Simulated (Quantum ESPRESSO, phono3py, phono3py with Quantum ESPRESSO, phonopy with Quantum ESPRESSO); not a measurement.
# Phonon transport in KI (Fm-3m) with pw.x and phono3py

How well does the lattice of KI conduct heat, and how do the transport settings change the answer?

Measurements to reproduce:
- thermal conductivity 2.6 W/m/K near room temperature (given in “Combining the AFLOW GIBBS and Elastic Libraries to efficiently and robustly screen thermo-mechanical properties of solids”, 2017, arXiv:1611.05714)
- thermal conductivity 2.6 W/m/K near room temperature (given in “Predicting the lattice thermal conductivity of solids by solving the Boltzmann transport equation: AFLOW - AAPL an automated, accurate and efficient framework”, 2017, arXiv:1611.05481)

Calculated with Quantum ESPRESSO 7.5 and phono3py 4.10.0; DFT PBE, scalar-relativistic, plane waves, GBRV ultrasoft pseudopotentials.

This is a report of a sequence of runs, with most program output left out.

### Step 1. Starting point

It takes space group Fm-3m (No. 225, cubic). The conventional cell has a = 7.066 Å, b = 7.066 Å, c = 7.066 Å, α = 90.00°, β = 90.00°, γ = 90.00°. K has 6 I at 3.53 Å nearest. Nearest to I lie 6 K at 3.53 Å. Farther neighbours and most contacts between anions are not listed.

### Step 2. A first coarse run

Before spending time, one coarse run tells the gap and the pressure of the starting cell.

probe.in reads:

```
 &control
    calculation='scf',
    prefix='x',
    outdir='./tmp',
    pseudo_dir='./pseudo',
    tprnfor=.true.,
    tstress=.true.,
    verbosity='high',
 /
 &system
    ibrav=0,
    nat=2,
    ntyp=2,
    ecutwfc=40.0,
    ecutrho=240.0,
    occupations='smearing',
    smearing='gaussian',
    degauss=0.01,
 /
 &electrons
    conv_thr=1.0d-07,
    mixing_beta=0.7,
    electron_maxstep=100,
 /
ATOMIC_SPECIES
 K      39.0983  K.upf
 I     126.9045  I.upf
CELL_PARAMETERS angstrom
     0.000000000    3.532775000    3.532775000
     3.532775000    0.000000000    3.532775000
     3.532775000    3.532775000    0.000000000
ATOMIC_POSITIONS crystal
 K      0.000000000   0.000000000   0.000000000
 I      0.500000000   0.500000000   0.500000000
K_POINTS automatic
 4 4 4 0 0 0
```

Command:

```bash
$ OMP_NUM_THREADS=1 mpirun -n 8 pw.x -nk 8 -in probe.in > probe.out
```

Wall time 3.1 s (8 MPI ranks of Arm Neoverse V1, shared host); 24 s of CPU time.

A gap read on the k-mesh alone can miss the band edges.

Numbers from this step:

- volume per atom: 44.09 Å³
- pressure: 0.123 GPa
- gap on the k-mesh: 3.963 eV

The start is under 0.12 GPa at this level and looks like an insulator or semiconductor on this mesh.

### Step 3. Relaxation

The vibrations must be taken about the equilibrium of this functional, not about the starting cell, so the structure is relaxed.

relax.in reads:

```
 &control
    calculation='vc-relax',
    prefix='x',
    outdir='./tmp',
    pseudo_dir='./pseudo',
    tprnfor=.true.,
    tstress=.true.,
    forc_conv_thr=2.0d-05,
    etot_conv_thr=1.0d-07,
    nstep=40,
 /
 &system
    ibrav=0,
    nat=2,
    ntyp=2,
    ecutwfc=40.0,
    ecutrho=240.0,
    occupations='fixed',
    nbnd=10,
 /
 &electrons
    conv_thr=1.0d-11,
    mixing_beta=0.7,
    electron_maxstep=100,
 /
 &ions
 /
 &cell
    press_conv_thr=0.1,
 /
ATOMIC_SPECIES
 K      39.0983  K.upf
 I     126.9045  I.upf
CELL_PARAMETERS angstrom
     0.000000000    3.532775000    3.532775000
     3.532775000    0.000000000    3.532775000
     3.532775000    3.532775000    0.000000000
ATOMIC_POSITIONS crystal
 K      0.000000000   0.000000000   0.000000000
 I      0.500000000   0.500000000   0.500000000
K_POINTS automatic
 6 6 6 0 0 0
```

Command:

```bash
$ OMP_NUM_THREADS=1 mpirun -n 8 pw.x -nk 8 -in relax.in > relax.out
```

Run time: 24 s. Hardware: 8 MPI ranks.

Relaxation path:

```csv
step,energy less that of the first step (eV),largest force (eV/Å),volume (Å³)
1,0.0000,0.0000,88.18
2,0.0000,0.0000,88.24
3,-0.0001,0.0000,88.30
4,-0.0001,0.0000,88.39
5,-0.0002,0.0000,88.53
6,-0.0003,0.0000,88.74
7,-0.0003,0.0000,88.91
8,-0.0003,0.0000,88.91
9,-0.0023,0.0000,88.91
```

```csv
"conventional cell, symmetrised",before,after,change
a (Å),7.066,7.085,+0.3 %
b (Å),7.066,7.085,+0.3 %
c (Å),7.066,7.085,+0.3 %
volume (Å³/atom),44.09,44.45,+0.8 %
```

Final coordinates:

```cif
data_structure
_symmetry_space_group_name_H-M 'P 1'
_symmetry_Int_Tables_number 1
_cell_length_a 5.0098
_cell_length_b 5.0098
_cell_length_c 5.0098
_cell_angle_alpha 60.000
_cell_angle_beta 60.000
_cell_angle_gamma 60.000
_cell_volume 88.91
loop_
_atom_site_label
_atom_site_type_symbol
_atom_site_fract_x
_atom_site_fract_y
_atom_site_fract_z
_atom_site_occupancy
K1 K 0.00000 0.00000 0.00000 1
I2 I 0.50000 0.50000 0.50000 1
```

Numbers from this step:

- volume per atom: 44.45 Å³
- pressure: 0.019 GPa
- gap on the k-mesh: 3.944 eV

After the last step pw.x solved the final cell once more on a basis chosen for it, which moves the energy without moving the atoms.

### Step 4. Ground state at this cell

A tight ground state at this cell gives the energy of this member; its pressure is the stress at this cutoff, which can carry an offset from the finite basis.

scf.in reads:

```
 &control
    calculation='scf',
    prefix='x',
    outdir='./tmp',
    pseudo_dir='./pseudo',
    tprnfor=.true.,
    tstress=.true.,
 /
 &system
    ibrav=0,
    nat=2,
    ntyp=2,
    ecutwfc=40.0,
    ecutrho=240.0,
    occupations='fixed',
    nbnd=10,
 /
 &electrons
    conv_thr=1.0d-12,
    mixing_beta=0.7,
    electron_maxstep=100,
 /
ATOMIC_SPECIES
 K      39.0983  K.upf
 I     126.9045  I.upf
CELL_PARAMETERS angstrom
     0.000000000    3.542440749    3.542440749
     3.542440749    0.000000000    3.542440749
     3.542440749    3.542440749    0.000000000
ATOMIC_POSITIONS crystal
 K      0.000000000   0.000000000   0.000000000
 I      0.500000000   0.500000000   0.500000000
K_POINTS automatic
 8 8 8 0 0 0
```

Command:

```bash
$ OMP_NUM_THREADS=1 mpirun -n 8 pw.x -nk 8 -in scf.in > scf.out
```

Elapsed: 8.1 s, on 8 MPI ranks; 64 s of CPU time.

Numbers from this step:

```yaml
pressure: 0.02 GPa
```

On a basis chosen for the relaxed cell the pressure is 0.02 GPa, small enough for phonons.

### Step 5. Zone-centre response

In a polar crystal the Born charges and ε∞ give the long-range dipole term that a finite supercell misses. They are those of this k-mesh and were not tested on a denser one; where the gap is small they converge slowly, and the LO modes with them.

ph.in reads:

```
phonons
 &inputph
    prefix='x',
    outdir='./tmp',
    fildyn='x.dyn',
    tr2_ph=1.0d-18,
    epsil=.true.,
 /
0.000000000 0.000000000 0.000000000
```

scf.in is that of step 4.

Command:

```bash
$ OMP_NUM_THREADS=1 mpirun -n 8 ph.x -nk 8 -in ph.in > ph.out
```

It took 99 s on 8 MPI ranks.

Numbers from this step:

| Property | Result |
| --- | --- |
| Γ frequencies | 1.06, 1.06, 1.06, 97.36, 97.36, 97.36 cm⁻¹ (negative: imaginary) |
| Γ symmetry | T_1u G_15 G_4- I, T_1u G_15 G_4- I, T_1u G_15 G_4- I, T_1u G_15 G_4- I, T_1u G_15 G_4- I, T_1u G_15 G_4- I |

ε∞:

```
2.86 0.00 0.00
0.00 2.86 0.00
0.00 0.00 2.86
```

Born charge (rows field, columns displacement), before the sum rule (e), principal values of the symmetric part by kind of site:

```csv
atom,atoms with these values,low,middle,high,mean
K1,1,1.13,1.13,1.13,1.13
I2,1,-1.14,-1.14,-1.14,-1.14
```

In full for K1:

```
1.13 0.00 0.00
0.00 1.13 0.00
0.00 0.00 1.13
```

The Born charges sum to zero within 0.014 e; the rest is removed before use. Acoustic frequencies in this log differ from zero by the error of the sum rule, which ph.x does not impose.

### Step 6. A displaced supercell, displacement 0.02 Å, order of constants 2

One atom (for the harmonic constants) or a pair of atoms (for the cubic ones) is moved by a few hundredths of an ångström; the forces on all atoms give a column of force constants. The threshold is tight because the forces are small.

System of this step: KI. The structure is orthorhombic, space group Imm2 (No. 44). Conventional cell: a = 10.020 Å, b = 14.170 Å, c = 10.020 Å, α = 90.00°, β = 90.00°, γ = 90.00°. Nearest to K lie 6 I at 3.53 to 3.56 Å. Nearest to K lie 6 I at 3.54 Å. K has 6 I at 3.54 Å nearest. I has 6 K at 3.54 Å nearest. Farther neighbours and most contacts between anions are not listed.

disp-00001.in reads:

```
 &control
    calculation='scf',
    prefix='x',
    outdir='./tmp',
    pseudo_dir='./pseudo',
    tprnfor=.true.,
    disk_io='none',
 /
 &system
    ibrav=0,
    nat=16,
    ntyp=2,
    ecutwfc=40.0,
    ecutrho=240.0,
    occupations='fixed',
    nbnd=66,
 /
 &electrons
    conv_thr=1.0d-11,
    mixing_beta=0.7,
    electron_maxstep=100,
 /
ATOMIC_SPECIES
 K      39.0983  K.upf
 I     126.9045  I.upf
CELL_PARAMETERS angstrom
     0.000000000    7.084881498    7.084881498
     7.084881498    0.000000000    7.084881498
     7.084881498    7.084881498    0.000000000
ATOMIC_POSITIONS crystal
 K      0.001996101   0.000000000   0.000000000
 K      0.500000000   0.000000000   0.000000000
 K      0.000000000   0.500000000   0.000000000
 K      0.500000000   0.500000000   0.000000000
 K      0.000000000   0.000000000   0.500000000
 K      0.500000000   0.000000000   0.500000000
 K      0.000000000   0.500000000   0.500000000
 K      0.500000000   0.500000000   0.500000000
 I      0.250000000   0.250000000   0.250000000
 I      0.750000000   0.250000000   0.250000000
 I      0.250000000   0.750000000   0.250000000
 I      0.750000000   0.750000000   0.250000000
 I      0.250000000   0.250000000   0.750000000
 I      0.750000000   0.250000000   0.750000000
 I      0.250000000   0.750000000   0.750000000
 I      0.750000000   0.750000000   0.750000000
K_POINTS automatic
 2 2 2 0 0 0
```

Command:

```bash
$ OMP_NUM_THREADS=1 mpirun -n 4 pw.x -nk 4 -in disp-00001.in > disp-00001.out
```

Wall time 4.7 min (4 MPI ranks); 19 min of CPU time.

At this level the gap is 3.94 eV on the k-mesh of the self-consistent run, which can miss the band edges.

### Step 7. Harmonic phonons by phonopy

This step: DFT PBE, scalar-relativistic, plane waves, GBRV ultrasoft pseudopotentials (phonopy with Quantum ESPRESSO 4.10.0 / 7.5).

The job ended after 4.7 min (8 threads; 38 min of CPU time).

This step gave:

* point group: m-3m
* highest frequency: 133.6 cm⁻¹
* Debye temperature from the second moment: 149 K
* lowest frequency on the path: 0 cm⁻¹
* zero-point energy: 0.02738 eV/cell
* Γ frequencies: 0, 0, 0, 97.35, 97.35, 97.35 cm⁻¹ (negative: imaginary)

Phonopy, LO-TO term from ph.x's tensors. Phonon branches along the path, in cm⁻¹:

```csv
point,branch 1,branch 2,branch 3,branch 4,branch 5,branch 6
Γ,0,0,0,97,97,134
halfway,23,23,59,101,101,114
X,29,29,49,101,101,106
halfway,32,36,48,99,102,106
U,38,45,50,95,105,106
jump to K,38,45,50,95,105,106
halfway,27,45,54,87,103,124
Γ,0,0,0,97,97,134
halfway,34,34,46,93,93,131
L,50,50,66,88,88,127
halfway,46,46,59,91,98,117
W,40,40,54,95,105,105
halfway,33,42,47,98,102,106
X,29,29,49,101,101,106
```

The modes has structure finer than the step of the table below, so its rows give means over 5 cm⁻¹, whole bins alone (the curve runs from -10 to 147 cm⁻¹). Peaks (cm⁻¹: height): I 47.4: 0.107, 59.2: 0.0761, 100.8: 0.0216; K 40.4: 0.0124, 100.8: 0.101.

Phonopy on the run's constants, 13x13x13 mesh, Gaussian sigma 2.0 cm⁻¹. Table of modes by wavenumber; means over each step; values in 1/cm⁻¹/cell:

```csv
wavenumber (cm⁻¹),I,K
-5,2.5e-5,7.6e-6
0,1.6e-4,5.1e-5
5,3.1e-4,9.1e-5
10,0.00193,5.7e-4
15,0.00451,0.00127
20,0.00944,0.00251
25,0.0207,0.00516
30,0.0438,0.0103
35,0.0573,0.0120
40,0.0711,0.0122
45,0.0907,0.0104
50,0.0868,0.00635
55,0.0565,0.00419
60,0.0678,0.00350
65,0.0186,6.6e-4
70,5.9e-4,1.2e-5
75,6.0e-7,5.0e-7
80,1.7e-5,8.0e-4
85,0.00130,0.0271
90,0.00740,0.0796
95,0.0143,0.0910
100,0.0203,0.0976
105,0.0127,0.0696
110,0.00412,0.0449
115,0.00185,0.0378
120,0.00193,0.0356
125,0.00255,0.0309
130,0.00225,0.0141
135,4.5e-4,0.00187
140,4.5e-6,1.9e-5
```

Harmonic. Thermo, by row:

```csv
T (K),F_vib (meV/atom),S (J/mol-atom/K),C_V (J/mol-atom/K)
0,13.69,0,0
50,10.99,13.54,17.15
100,0.09,27.52,22.43
150,-16.75,36.92,23.76
200,-37.75,43.83,24.26
250,-61.93,49.27,24.5
300,-88.65,53.75,24.63
350,-117.5,57.56,24.71
400,-148.2,60.86,24.76
450,-180.5,63.78,24.8
500,-214.3,66.39,24.82
550,-249.3,68.76,24.84
600,-285.5,70.92,24.86
650,-322.8,72.91,24.87
700,-361,74.75,24.88
750,-400.2,76.47,24.89
800,-440.3,78.08,24.89
850,-481.1,79.59,24.9
900,-522.8,81.01,24.9
950,-565.1,82.36,24.9
1000,-608.1,83.63,24.91
```

No LO-TO term. The modes at Γ (shares of kinetic energy by element, %):

```csv
mode,frequency (cm⁻¹),symmetry,K %,I %
1,0.0,T1u,24,76
2,0.0,T1u,24,76
3,0.0,T1u,24,76
4,97.3,T1u,76,24
5,97.3,T1u,76,24
6,97.3,T1u,76,24
```

Displacements in mode 4 (97.3 cm⁻¹), the largest set to 1:
```
K1   0.00  0.10  1.00
I2   0.00 -0.03 -0.31
```

No mode is imaginary beyond numerical noise along the path.

The time given is that of the 2 pw.x runs on displaced cells behind this step.

### Step 8. A displaced supercell, displacement 0.03 Å, order of constants 3

This step: DFT PBE, scalar-relativistic, plane waves, GBRV ultrasoft pseudopotentials (Quantum ESPRESSO 7.5).

disp-00001.in, as its differences from that of step 6:

```diff
@@ -30,3 +30,3 @@
 ATOMIC_POSITIONS crystal
- K      0.001996101   0.000000000   0.000000000
+ K      0.002994151   0.000000000   0.000000000
  K      0.500000000   0.000000000   0.000000000
```

Command:

```bash
$ OMP_NUM_THREADS=1 mpirun -n 2 pw.x -nk 2 -in disp-00001.in > disp-00001.out
```

Wall time 7.4 min (2 MPI ranks); 15 min of CPU time.

### Step 9. A displaced supercell, displacement 0.03 Å, order of constants 3 (run 2)

disp-00002.in, as its differences from disp-00001.in of step 8:

```diff
@@ -30,3 +30,3 @@
 ATOMIC_POSITIONS crystal
- K      0.002994151   0.000000000   0.000000000
+ K      0.000000000   0.000000000   0.000000000
  K      0.500000000   0.000000000   0.000000000
@@ -38,3 +38,3 @@
  K      0.500000000   0.500000000   0.500000000
- I      0.250000000   0.250000000   0.250000000
+ I      0.252994151   0.250000000   0.250000000
  I      0.750000000   0.250000000   0.250000000
```

Command:

```bash
$ OMP_NUM_THREADS=1 mpirun -n 2 pw.x -nk 2 -in disp-00002.in > disp-00002.out
```

It took 8.8 min on 2 MPI ranks; 18 min of CPU time.

### Step 10. Third-order constants from the forces

This step: DFT PBE, scalar-relativistic, plane waves, GBRV ultrasoft pseudopotentials (phono3py with Quantum ESPRESSO 4.10.0 / 7.5).

It took 64 min on 8 threads; 8.1 h of CPU time.

The run finished; it serves as a test, and its numbers are not taken as the result.

### Step 11. Relaxation-time solution, third order supercell 2×2×2, pair cutoff 3.692 Å

The base run: each mode relaxes on its own with natural isotopes, and rates are split into normal and umklapp parts.

This step: DFT PBE, scalar-relativistic, plane waves, GBRV ultrasoft pseudopotentials; phono3py on Quantum ESPRESSO's forces (phono3py 4.10.0).

System of this step: KI. It takes space group Fm-3m (No. 225, cubic). Conventional cell: a = 7.085 Å, b = 7.085 Å, c = 7.085 Å, α = 90.00°, β = 90.00°, γ = 90.00°. Nearest to K lie 6 I at 3.54 Å. Nearest to I lie 6 K at 3.54 Å. Farther neighbours and most contacts between anions are not listed.

phono3py.yaml reads:

```yaml
phono3py:
  version: "4.10.0"
  frequency_unit_conversion_factor: 15.633302
  symmetry_tolerance: 1.00000e-05

physical_unit:
  atomic_mass: "AMU"
  length: "angstrom"
  force: "eV/angstrom"

space_group:
  type: "Fm-3m"
  number: 225
  Hall_symbol: "-F 4 2 3"

primitive_matrix:
- [  1.000000000000000,  0.000000000000000,  0.000000000000000 ]
- [  0.000000000000000,  1.000000000000000,  0.000000000000000 ]
- [  0.000000000000000,  0.000000000000000,  1.000000000000000 ]

supercell_matrix:
- [   2,   0,   0 ]
- [   0,   2,   0 ]
- [   0,   0,   2 ]

# [primitive_cell block left out]
unit_cell:
  lattice:
  - [     0.000000000000000,     3.542440749000003,     3.542440749000002 ] # a
  - [     3.542440749000002,     0.000000000000000,     3.542440749000003 ] # b
  - [     3.542440749000002,     3.542440749000003,     0.000000000000000 ] # c
  points:
  - symbol: K # 1
    coordinates: [  0.000000000000000,  0.000000000000000,  0.000000000000000 ]
    mass: 39.098300
    reduced_to: 1
  - symbol: I # 2
    coordinates: [  0.500000000000000,  0.500000000000000,  0.500000000000000 ]
    mass: 126.904470
    reduced_to: 2

# [supercell block left out]
phonon_supercell_matrix:
- [   2,   0,   0 ]
- [   0,   2,   0 ]
- [   0,   0,   2 ]

# [phonon_primitive_cell block left out]
# [phonon_supercell block left out]
nac:
  born_effective_charge:
  - # 1 (K)
    - [  1.137250000000000,  0.000000000000000,  0.000000000000000 ]
    - [  0.000000000000000,  1.137250000000000,  0.000000000000000 ]
    - [  0.000000000000000,  0.000000000000000,  1.137250000000000 ]
  - # 2 (I)
    - [ -1.137250000000000,  0.000000000000000,  0.000000000000000 ]
    - [  0.000000000000000, -1.137250000000000,  0.000000000000000 ]
    - [  0.000000000000000,  0.000000000000000, -1.137250000000000 ]
  dielectric_constant:
    - [  2.863500000000000,  0.000000000000000,  0.000000000000000 ]
    - [  0.000000000000000,  2.863500000000000,  0.000000000000000 ]
    - [  0.000000000000000,  0.000000000000000,  2.863500000000000 ]
  unit_conversion_factor: 14.399652
```

Command:

```bash
$ phono3py phono3py.yaml --mesh 15 15 15 --br --isotope --nu --ts 50 100 150 200 300 400 500
```

Run time: 3.2 s. Hardware: 8 threads; 16 s of CPU time.

The run finished; it serves as a test, and its numbers are not taken as the result.

### Step 12. Without isotopes, third order supercell 2×2×2, pair cutoff 3.692 Å

Leaving out the isotope term shows how much the natural mass disorder scatters.

phono3py.yaml is that of step 11.

Command:

```bash
$ phono3py phono3py.yaml --mesh 15 15 15 --br --ts 50 100 150 200 300 400 500
```

The job ended after 2.2 s (8 threads).

The run finished; it serves as a test, and its numbers are not taken as the result.

### Step 13. Another q-mesh, third order supercell 2×2×2, pair cutoff 3.692 Å

The q-mesh of the transport sums changes, with the same scattering terms.

phono3py.yaml is that of step 12.

Command:

```bash
$ phono3py phono3py.yaml --mesh 3 3 3 --br --isotope --ts 100 300
```

The job ended after 0.53 s (8 threads).

The run finished; it serves as a test, and its numbers are not taken as the result.

### Step 14. Another q-mesh, third order supercell 2×2×2, pair cutoff 3.692 Å (run 2)

phono3py.yaml is that of step 13.

Command:

```bash
$ phono3py phono3py.yaml --mesh 5 5 5 --br --isotope --ts 100 300
```

Wall time 0.56 s (8 threads); 0.62 s of CPU time.

The run finished; it serves as a test, and its numbers are not taken as the result.

### Step 15. Another q-mesh, third order supercell 2×2×2, pair cutoff 3.692 Å (run 3)

phono3py.yaml is that of step 14.

Command:

```bash
$ phono3py phono3py.yaml --mesh 7 7 7 --br --isotope --ts 100 300
```

The job ended after 0.62 s (8 threads).

The run finished; it serves as a test, and its numbers are not taken as the result.

### Step 16. Another q-mesh, third order supercell 2×2×2, pair cutoff 3.692 Å (run 4)

phono3py.yaml is that of step 15.

Command:

```bash
$ phono3py phono3py.yaml --mesh 11 11 11 --br --isotope --ts 100 300
```

Elapsed: 1.1 s, on 8 threads.

The run finished; it serves as a test, and its numbers are not taken as the result.

### Step 17. Another q-mesh, third order supercell 2×2×2, pair cutoff 3.692 Å (run 5)

phono3py.yaml is that of step 16.

Command:

```bash
$ phono3py phono3py.yaml --mesh 13 13 13 --br --isotope --ts 100 300
```

Run time: 1.8 s. Hardware: 8 threads; 7.5 s of CPU time.

The run finished; it serves as a test, and its numbers are not taken as the result.

### Step 18. Another q-mesh, third order supercell 2×2×2, pair cutoff 3.692 Å (run 6)

phono3py.yaml is that of step 17.

Command:

```bash
$ phono3py phono3py.yaml --mesh 17 17 17 --br --isotope --ts 100 300
```

Run time: 5.4 s. Hardware: 8 threads.

The run finished; it serves as a test, and its numbers are not taken as the result.

### Step 19. Another q-mesh, third order supercell 2×2×2, pair cutoff 3.692 Å (run 7)

phono3py.yaml is that of step 18.

Command:

```bash
$ phono3py phono3py.yaml --mesh 23 23 23 --br --isotope --ts 100 300
```

Elapsed: 25 s, on 8 threads; 2.6 min of CPU time.

The run finished; it serves as a test, and its numbers are not taken as the result.

### Step 20. Another q-mesh, third order supercell 2×2×2, pair cutoff 3.692 Å (run 8)

phono3py.yaml is that of step 19.

Command:

```bash
$ phono3py phono3py.yaml --mesh 29 29 29 --br --isotope --ts 100 300
```

The job ended after 90 s (8 threads; 9.8 min of CPU time).

The run finished; it serves as a test, and its numbers are not taken as the result.

### Step 21. Mesh convergence

This step: DFT PBE, scalar-relativistic, plane waves, GBRV ultrasoft pseudopotentials (phono3py 4.10.0).

Series, by row:

```csv
mesh points along each axis,kappa at 100 K (W/m/K),kappa at 300 K (W/m/K),seconds
3,7.111,2.319,0.53
5,7.46,2.372,0.56
7,7.977,2.504,0.62
11,7.257,2.282,1.09
13,6.991,2.195,1.82
17,6.95,2.178,5.42
23,6.886,2.154,25.06
29,6.854,2.143,90.3
```

[end of part 1 of 2]

[Logs are printed without paths, hosts, clocks, repeated set-up lines and the standing remarks that a program may print on its own settings, such as how far it seeks lower states.]

[Hosts, paths, dates, database ids (printed as entryN), source tags and the programs' standing remarks are cut or masked in the printed files.]

[A step with changed settings may run another functional than the one named; its input shows which.]

[Of the runs on displaced cells, only some may be shown.]
